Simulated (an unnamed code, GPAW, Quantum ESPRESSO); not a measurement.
# Bands by layer and vacuum level of bilayer T-TaS2, part 4 of 9

Aim: the bands that angle-resolved photoemission would see on bilayer T-TaS2, and the vacuum level. The plain 1×1 cell leaves out the charge-density wave that the real sheet forms. Spin–orbit coupling is left out of the bands unless a step names it.

unnamed code, Quantum ESPRESSO 7.5 and GPAW 26.7.0; DFT, PBEsol, plane-wave PAW, default files, scalar-relativistic (the session's first sound run).

So far, work function, upper face (eV): step 3 (relaxation) 5.12; step 4 (bands by layer) 5.15.

## Step 5: Quantum ESPRESSO: self-consistent run

This step: DFT, PBEsol, plane waves, ultrasoft GBRV pseudopotentials, scalar-relativistic (Quantum ESPRESSO 7.5).

The main run's cell is run in Quantum ESPRESSO, with other potentials, to see which digits hang on the program.

The input, scf.in:

```
&control
  calculation = 'scf'
  prefix = 'pes'
  outdir = './tmp'
  pseudo_dir = './pp'
  tprnfor = .true.
/
&system
  ibrav = 0
  nat = 6
  ntyp = 2
  ecutwfc = 40.0
  ecutrho = 200.0
  occupations = 'smearing'
  nbnd = 33
  smearing = 'fd'
  degauss = 0.00147
/
&electrons
  conv_thr = 6e-09
  mixing_beta = 0.3
  electron_maxstep = 120
  mixing_mode = 'local-TF'
/
ATOMIC_SPECIES
S 32.0600 s_pbesol_v1.4.uspp.F.UPF
Ta 180.9479 ta_pbesol_v1.uspp.F.UPF
CELL_PARAMETERS angstrom
 3.320000000 0.000000000 0.000000000
 -1.660000000 2.875204341 0.000000000
 0.000000000 0.000000000 24.145000000
ATOMIC_POSITIONS crystal
S -0.000000000 -0.000000000 0.681926370
Ta 0.333333333 0.666666667 0.618307918
S 0.666666667 0.333333333 0.555155924
S 0.333333333 0.666666667 0.444844076
Ta 0.666666667 0.333333333 0.381692082
S 0.000000000 0.000000000 0.318073630
K_POINTS automatic
12 12 1 0 0 0
```

Command:

```console
$ OMP_NUM_THREADS=1 mpirun -n 8 pw.x -nk 8 -in scf.in > scf.out
```

The log of the run:

```text
Program PWSCF v.7.5 starts

     This program is part of the open-source Quantum ESPRESSO suite
     for quantum simulation of materials; please cite
         "P. Giannozzi et al., J. Phys.:Condens. Matter 21 395502 (2009);
         "P. Giannozzi et al., J. Phys.:Condens. Matter 29 465901 (2017);
         "P. Giannozzi et al., J. Chem. Phys. 152 154105 (2020);
          URL
     in publications or presentations arising from this work. More details at

     Parallel version (MPI & OpenMP), running on       8 processor cores
     Number of MPI processes:                 8
     Threads/MPI process:                     1

     MPI processes distributed on     1 nodes
     161913 MiB available memory on the printing compute node when the environment starts

     Current dimensions of program PWSCF are:
     Max number of different atomic species (ntypx) = 10
     Max number of k-points (npk) =  40000
     Max angular momentum in pseudopotentials (lmaxx) =  4
     Message from routine setup:
     using ibrav=0 with symmetry is DISCOURAGED, use correct ibrav instead

     K-points division:     npool     =       8
     Subspace diagonalization in iterative solution of the eigenvalue problem:
     a serial algorithm will be used

     G-vector sticks info
     --------------------
     sticks:   dense  smooth     PW     G-vecs:    dense   smooth      PW
     Sum         547     433    127                74347    53295    8855

     Using Slab Decomposition

     bravais-lattice index     =            0
     lattice parameter (alat)  =       6.2739  a.u.
     unit-cell volume          =    1555.3589 (a.u.)^3
     number of atoms/cell      =            6
     number of atomic types    =            2
     number of electrons       =        50.00
     number of Kohn-Sham states=           33
     kinetic-energy cutoff     =      40.0000  Ry
     charge density cutoff     =     200.0000  Ry
     scf convergence threshold =      6.0E-09
     mixing beta               =       0.3000
     number of iterations used =            8  local-TF  mixing
     Exchange-correlation= SLA  PW   PSX  PSC
                           (   1   4  10   8   0   0   0)

     celldm(1)=   6.273891  celldm(2)=   0.000000  celldm(3)=   0.000000
     celldm(4)=   0.000000  celldm(5)=   0.000000  celldm(6)=   0.000000

     crystal axes: (cart. coord. in units of alat)
               a(1) = (   1.000000   0.000000   0.000000 )
               a(2) = (  -0.500000   0.866025   0.000000 )
               a(3) = (   0.000000   0.000000   7.272590 )

     reciprocal axes: (cart. coord. in units 2 pi/alat)
               b(1) = (  1.000000  0.577350 -0.000000 )
               b(2) = (  0.000000  1.154701  0.000000 )
               b(3) = (  0.000000 -0.000000  0.137503 )

     PseudoPot. # 1 for S  read from file:
     ./pp/s_pbesol_v1.4.uspp.F.UPF
     Pseudo is Ultrasoft + core correction, Zval =  6.0
     Generated by new atomic code, or converted to UPF format
     Using radial grid of  907 points,  6 beta functions with:
                l(1) =   0
                l(2) =   0
                l(3) =   1
                l(4) =   1
                l(5) =   2
                l(6) =   2
     Q(r) pseudized with  8 coefficients,  rinner =    1.300   1.300   1.300
                                                       1.300   1.300

     PseudoPot. # 2 for Ta read from file:
     ./pp/ta_pbesol_v1.uspp.F.UPF
     Pseudo is Ultrasoft + core correction, Zval = 13.0
     Generated by new atomic code, or converted to UPF format
     Using radial grid of  921 points,  7 beta functions with:
                l(1) =   0
                l(2) =   0
                l(3) =   1
                l(4) =   1
                l(5) =   2
                l(6) =   2
                l(7) =   3
     Q(r) pseudized with  6 coefficients,  rinner =    1.300   1.300   1.300
                                                       1.300   1.300   1.300
                                                       1.300

     atomic species   valence    mass     pseudopotential
     S                 6.00    32.06000     S ( 1.00)
     Ta               13.00   180.94790     Ta( 1.00)

     12 Sym. Ops., with inversion, found

   Cartesian axes

     site n.     atom                  positions (alat units)
         1        S      tau(   1) = (   0.0000000   0.0000000   4.9593711  )
         2        Ta     tau(   2) = (  -0.0000000   0.5773503   4.4967002  )
         3        S      tau(   3) = (   0.5000000   0.2886751   4.0374216  )
         4        S      tau(   4) = (  -0.0000000   0.5773503   3.2351687  )
         5        Ta     tau(   5) = (   0.5000000   0.2886751   2.7758902  )
         6        S      tau(   6) = (   0.0000000   0.0000000   2.3132192  )

     number of k points=    19  Fermi-Dirac smearing, width (Ry)=  0.0015
                       cart. coord. in units 2pi/alat
        k(    1) = (   0.0000000   0.0000000   0.0000000), wk =   0.0138889
        k(    2) = (   0.0000000   0.0962250   0.0000000), wk =   0.0833333
        k(    3) = (   0.0000000   0.1924501   0.0000000), wk =   0.0833333
        k(    4) = (   0.0000000   0.2886751   0.0000000), wk =   0.0833333
        k(    5) = (   0.0000000   0.3849002   0.0000000), wk =   0.0833333
        k(    6) = (   0.0000000   0.4811252   0.0000000), wk =   0.0833333
        k(    7) = (   0.0000000  -0.5773503   0.0000000), wk =   0.0416667
        k(    8) = (   0.0833333   0.1443376   0.0000000), wk =   0.0833333
        k(    9) = (   0.0833333   0.2405626   0.0000000), wk =   0.1666667
        k(   10) = (   0.0833333   0.3367877   0.0000000), wk =   0.1666667
        k(   11) = (   0.0833333   0.4330127   0.0000000), wk =   0.1666667
        k(   12) = (   0.0833333   0.5292377   0.0000000), wk =   0.1666667
        k(   13) = (   0.1666667   0.2886751   0.0000000), wk =   0.0833333
        k(   14) = (   0.1666667   0.3849002   0.0000000), wk =   0.1666667
        k(   15) = (   0.1666667   0.4811252   0.0000000), wk =   0.1666667
        k(   16) = (   0.1666667   0.5773503   0.0000000), wk =   0.0833333
        k(   17) = (   0.2500000   0.4330127   0.0000000), wk =   0.0833333
        k(   18) = (   0.2500000   0.5292377   0.0000000), wk =   0.1666667
        k(   19) = (   0.3333333   0.5773503   0.0000000), wk =   0.0277778

     Dense  grid:    74347 G-vectors     FFT dimensions: (  30,  30, 216)

     Smooth grid:    53295 G-vectors     FFT dimensions: (  25,  25, 192)

[...]
ethr =  2.22E-07,  avg # of iterations =  3.2

     negative rho (up, down):  1.963E-01 0.000E+00

     total energy              =    -380.01837373 Ry
     estimated scf accuracy    <       0.00009035 Ry

     iteration # 11     ecut=    40.00 Ry     beta= 0.30
     Davidson diagonalization with overlap
     ethr =  1.81E-07,  avg # of iterations =  2.0

     negative rho (up, down):  1.964E-01 0.000E+00

     total energy              =    -380.01839645 Ry
     estimated scf accuracy    <       0.00001390 Ry

     iteration # 12     ecut=    40.00 Ry     beta= 0.30
     Davidson diagonalization with overlap
     ethr =  2.78E-08,  avg # of iterations =  1.7

     negative rho (up, down):  1.965E-01 0.000E+00

     total energy              =    -380.01840059 Ry
     estimated scf accuracy    <       0.00000525 Ry

     iteration # 13     ecut=    40.00 Ry     beta= 0.30
     Davidson diagonalization with overlap
     ethr =  1.05E-08,  avg # of iterations =  2.2

     negative rho (up, down):  1.965E-01 0.000E+00

     total energy              =    -380.01839955 Ry
     estimated scf accuracy    <       0.00000427 Ry

     iteration # 14     ecut=    40.00 Ry     beta= 0.30
     Davidson diagonalization with overlap
     ethr =  8.53E-09,  avg # of iterations =  2.0

     negative rho (up, down):  1.965E-01 0.000E+00

     total energy              =    -380.01840038 Ry
     estimated scf accuracy    <       0.00000097 Ry

     iteration # 15     ecut=    40.00 Ry     beta= 0.30
     Davidson diagonalization with overlap
     ethr =  1.95E-09,  avg # of iterations =  2.0

     negative rho (up, down):  1.965E-01 0.000E+00

     total energy              =    -380.01840062 Ry
     estimated scf accuracy    <       0.00000038 Ry

     iteration # 16     ecut=    40.00 Ry     beta= 0.30
     Davidson diagonalization with overlap
     ethr =  7.53E-10,  avg # of iterations =  1.1

     negative rho (up, down):  1.965E-01 0.000E+00

     total energy              =    -380.01840066 Ry
     estimated scf accuracy    <       0.00000001 Ry

     iteration # 17     ecut=    40.00 Ry     beta= 0.30
     Davidson diagonalization with overlap
     ethr =  2.64E-11,  avg # of iterations =  5.4

     negative rho (up, down):  1.965E-01 0.000E+00

     End of self-consistent calculation

          k = 0.0000 0.0000 0.0000 (  6679 PWs)   bands (ev):

   -66.0988 -66.0988 -32.5632 -32.5631 -32.5075 -32.5075 -32.5073 -32.5073
   -12.3838 -12.1171 -10.8723 -10.4865  -4.2477  -3.3483  -1.2198  -1.2198
    -1.1810  -1.1810  -0.6162   0.7340   1.9198   1.9198   2.0558   2.0558
     2.7678   2.7678   2.7930   2.7930   2.8673   3.4288   6.6841   6.6842
     6.7950

          k = 0.0000 0.0962 0.0000 (  6659 PWs)   bands (ev):

   -66.0978 -66.0978 -32.5589 -32.5588 -32.5294 -32.5292 -32.5124 -32.5124
   -12.2758 -12.0075 -10.8480 -10.4785  -4.1226  -3.2312  -1.6837  -1.4639
    -1.1691  -1.1226  -0.1540   0.8672   1.0674   1.2078   1.4784   1.6084
     2.7401   2.8692   3.2113   3.2552   3.2919   3.7556   6.3308   6.4840
     6.6118

          k = 0.0000 0.1925 0.0000 (  6665 PWs)   bands (ev):

   -66.0951 -66.0951 -32.5896 -32.5893 -32.5473 -32.5472 -32.5261 -32.5260
   -11.9690 -11.6977 -10.7780 -10.4558  -3.7799  -2.9321  -2.2551  -1.8798
    -1.0645  -0.9960  -0.3596  -0.1887   0.3481   0.9268   0.9988   1.0612
     2.4212   2.6239   3.7073   3.8207   3.9330   4.2382   5.9796   6.3028
     6.5734

          k = 0.0000 0.2887 0.0000 (  6637 PWs)   bands (ev):

   -66.0914 -66.0914 -32.6699 -32.6698 -32.5447 -32.5446 -32.5315 -32.5313
   -11.5223 -11.2515 -10.6638 -10.4137  -3.3955  -2.7555  -2.5443  -2.0442
    -1.5607  -1.4902  -1.0343  -0.9363   0.4273   0.6111   0.6421   0.7604
     1.9304   2.2494   4.1348   4.2980   4.4291   4.6435   6.1741   6.6984
     6.7578

          k = 0.0000 0.3849 0.0000 (  6655 PWs)   bands (ev):

[...]
7.2771

          k = 0.0000 0.4811 0.0000 (  6655 PWs)   bands (ev):

[...]
7.4846

          k = 0.0000-0.5774 0.0000 (  6656 PWs)   bands (ev):

[...]
7.2745

          k = 0.0833 0.1443 0.0000 (  6683 PWs)   bands (ev):

[...]
6.4513

          k = 0.0833 0.2406 0.0000 (  6671 PWs)   bands (ev):

[...]
6.6525

          k = 0.0833 0.3368 0.0000 (  6643 PWs)   bands (ev):

[...]
7.0927

          k = 0.0833 0.4330 0.0000 (  6652 PWs)   bands (ev):

[...]
7.6743

          k = 0.0833 0.5292 0.0000 (  6640 PWs)   bands (ev):

[...]
7.3229

          k = 0.1667 0.2887 0.0000 (  6634 PWs)   bands (ev):

[...]
7.0403

          k = 0.1667 0.3849 0.0000 (  6640 PWs)   bands (ev):

[...]
7.6901

          k = 0.1667 0.4811 0.0000 (  6635 PWs)   bands (ev):

[...]
7.7926

          k = 0.1667 0.5774 0.0000 (  6636 PWs)   bands (ev):

[...]
7.7135

          k = 0.2500 0.4330 0.0000 (  6638 PWs)   bands (ev):

[...]
7.8841

          k = 0.2500 0.5292 0.0000 (  6596 PWs)   bands (ev):

   -66.0827 -66.0827 -32.7696 -32.7695 -32.6774 -32.6773 -32.4940 -32.4940
   -10.3758 -10.2831 -10.0858 -10.0491  -3.5367  -3.3732  -2.8110  -2.6091
    -2.1861  -2.0820  -1.6285  -1.2626  -1.0974  -0.8450  -0.5977  -0.1767
     3.2712   3.5964   4.1773   4.4462   5.0278   5.1564   6.1259   6.8043
     7.6012

          k = 0.3333 0.5774 0.0000 (  6564 PWs)   bands (ev):

   -66.0822 -66.0822 -32.7303 -32.7303 -32.7295 -32.7294 -32.4920 -32.4920
   -10.2126 -10.2126 -10.0896 -10.0895  -3.0357  -3.0090  -3.0090  -2.7021
    -2.7021  -2.5958  -1.4467  -1.4467  -0.9790  -0.9657  -0.4557  -0.4557
     3.9920   4.1071   4.1071   4.3355   4.3355   4.5201   6.5871   7.1233
     7.1233

     the Fermi energy is     2.6111 ev

!    total energy              =    -380.01840068 Ry
     estimated scf accuracy    <          3.0E-09 Ry
     smearing contrib. (-TS)   =      -0.00027515 Ry
     internal energy E=F+TS    =    -380.01812553 Ry

     The total energy is F=E-TS. E is the sum of the following terms:
     one-electron contribution =   -2265.41012044 Ry
     hartree contribution      =    1137.52635272 Ry
     xc contribution           =    -117.60849399 Ry
     ewald contribution        =     865.47413619 Ry

     convergence has been achieved in  17 iterations

     negative rho (up, down):  1.965E-01 0.000E+00

     Forces acting on atoms (cartesian axes, Ry/au):

     atom    1 type  1   force =     0.00000000    0.00000000    0.00289814
     atom    2 type  2   force =     0.00000000    0.00000000    0.00565308
     atom    3 type  1   force =    -0.00000000    0.00000000    0.00159179
     atom    4 type  1   force =     0.00000000   -0.00000000   -0.00159179
     atom    5 type  2   force =     0.00000000    0.00000000   -0.00565308
     atom    6 type  1   force =     0.00000000    0.00000000   -0.00289814

     Total force =     0.009262     Total SCF correction =     0.000074

     XML data file, charge density, pseudopotentials, collected wavefunctions

     Called by init_run:

     Called by electrons:

     Called by c_bands:

     Called by *egterg:

     Called by h_psi:

     General routines

     Parallel routines

=------------------------------------------------------------------------------=
   JOB DONE.
=------------------------------------------------------------------------------=
```

Numbers from this step:

- free energy: -5170.4137 eV
- Fermi energy: 2.611 eV

## Step 6: Quantum ESPRESSO: planar potential

pp.x writes the bare plus Hartree potential and average.x takes its planar mean, whose flat part in the vacuum is the vacuum level.

The input, pp.in:

```
&inputpp
  prefix = 'pes'
  outdir = './tmp'
  filplot = 'v.dat'
  plot_num = 11
/
```

The input, average.in:

```
1
v.dat
1.0
400
3
3.779
```

Command:

```console
$ OMP_NUM_THREADS=1 pp.x -in pp.in > pp.out
$ OMP_NUM_THREADS=1 average.x < average.in > average.out
```

The log of the run:

```text
[banner, memory and clock lines left out]
Program POST-PROC v.7.5 starts

          URL

     ./tmp/pes.save/

     IMPORTANT: XC functional enforced from input :
     Exchange-correlation= PBESOL
                           (   1   4  10   8   0   0   0)
     Any further DFT definition will be discarded
     Please, verify this is what you really want

     G-vector sticks info

     negative rho (up, down):  1.965E-01 0.000E+00

     Calling punch_plot, plot_num =  11
     Writing data to file  v.dat
     Message from routine chdens:
     namelist plot not found or invalid, exiting
```

Numbers from this step:

| Item | Value |
| --- | --- |
| work function, upper face | 5.150 eV |
| work function, lower face | 5.150 eV |

From the Fermi level. Table of planar mean, electrostatic potential by z:

```
z (Å)  planar mean, electrostatic potential (eV)
    0                                       5.15
    1                                       5.15
    2                                       5.15
    3                                       5.15
    4                                       5.15
    5                                       5.14
    6                                       4.93
    7                                     -0.190
    8                                      -10.4
    9                                      -7.30
   10                                      -6.59
   11                                      -9.65
   12                                       3.74
   13                                      -6.41
   14                                      -7.13
   15                                      -7.33
   16                                      -8.32
   17                                      -3.13
   18                                       4.80
   19                                       5.14
   20                                       5.15
   21                                       5.15
   22                                       5.15
   23                                       5.15
   24                                       5.15
```

(Continued in part 5 of 9.)

[Logs are printed without paths, hosts, clocks, repeated set-up lines and the standing remarks that a program may print on its own settings, such as how far it seeks lower states.]

[Hosts, paths, dates, database ids (printed as entryN), source tags and the programs' standing remarks are cut or masked in the printed files.]

[Maps of the electrostatic potential energy from the unnamed code leave out the sawtooth potential of an applied field or a dipole correction, so their vacuum need not be flat; work functions include it.]
